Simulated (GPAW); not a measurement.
Planning a run of GPAW 26.7.0 on K2Se (Fm-3m). The input:

```python
import json
import numpy as np
from gpaw.mpi import world
from gpaw import GPAW
from gpaw.spinorbit import soc_eigenstates

path = [[0.000000, 0.000000, 0.000000],
    [0.062500, 0.000000, 0.062500],
    [0.125000, 0.000000, 0.125000],
    [0.187500, 0.000000, 0.187500],
    [0.250000, 0.000000, 0.250000],
    [0.312500, 0.000000, 0.312500],
    [0.375000, 0.000000, 0.375000],
    [0.437500, 0.000000, 0.437500],
    [0.500000, 0.000000, 0.500000],
    [0.515625, 0.031250, 0.515625],
    [0.531250, 0.062500, 0.531250],
    [0.546875, 0.093750, 0.546875],
    [0.562500, 0.125000, 0.562500],
    [0.578125, 0.156250, 0.578125],
    [0.593750, 0.187500, 0.593750],
    [0.609375, 0.218750, 0.609375],
    [0.625000, 0.250000, 0.625000],
    [0.375000, 0.375000, 0.750000],
    [0.328125, 0.328125, 0.656250],
    [0.281250, 0.281250, 0.562500],
    [0.234375, 0.234375, 0.468750],
    [0.187500, 0.187500, 0.375000],
    [0.140625, 0.140625, 0.281250],
    [0.093750, 0.093750, 0.187500],
    [0.046875, 0.046875, 0.093750],
    [0.000000, 0.000000, 0.000000],
    [0.062500, 0.062500, 0.062500],
    [0.125000, 0.125000, 0.125000],
    [0.187500, 0.187500, 0.187500],
    [0.250000, 0.250000, 0.250000],
    [0.312500, 0.312500, 0.312500],
    [0.375000, 0.375000, 0.375000],
    [0.437500, 0.437500, 0.437500],
    [0.500000, 0.500000, 0.500000],
    [0.500000, 0.468750, 0.531250],
    [0.500000, 0.437500, 0.562500],
    [0.500000, 0.406250, 0.593750],
    [0.500000, 0.375000, 0.625000],
    [0.500000, 0.343750, 0.656250],
    [0.500000, 0.312500, 0.687500],
    [0.500000, 0.281250, 0.718750],
    [0.500000, 0.250000, 0.750000],
    [0.500000, 0.218750, 0.718750],
    [0.500000, 0.187500, 0.687500],
    [0.500000, 0.156250, 0.656250],
    [0.500000, 0.125000, 0.625000],
    [0.500000, 0.093750, 0.593750],
    [0.500000, 0.062500, 0.562500],
    [0.500000, 0.031250, 0.531250],
    [0.500000, 0.000000, 0.500000]]
calc = GPAW('gs.gpw').fixed_density(kpts=path,
    symmetry='off',
    nbands=22,
    convergence={'bands': 18},
    txt='bands.txt')
res = {}
kpts = calc.get_ibz_k_points()
res['kpts'] = kpts
res['eigenvalues'] = [calc.get_eigenvalues(kpt=k) for k in range(len(kpts))]
res['n_electrons'] = calc.get_number_of_electrons()
res['soc'] = soc_eigenstates(calc).eigenvalues()

if world.rank == 0:
    with open('result.json', 'w') as f:
        json.dump(res, f, default=lambda x: x.tolist())
```

```sh
mpirun -n 4 gpaw python run.py
```

**Question.** How long will it take on 4 MPI ranks of Intel Xeon 6975P-C (Granite Rapids), shared host, and how much memory?

It took 17 s; on shared hardware allow 8.6 s to 34 s. Peak host memory was 0.78 GiB.

[Paths, hosts, dates, memory and timing lines, banners, echoed tables and standing remarks are left out of the program output.]

[Logs are printed without paths, hosts, clocks, repeated set-up lines and the standing remarks that a program may print on its own settings, such as how far it seeks lower states.]

[Runs of the session that timed out or met a known fault of the program may be left out.]

[Hosts, paths, dates, database ids (printed as entryN), source tags and the programs' standing remarks are cut or masked in the printed files.]
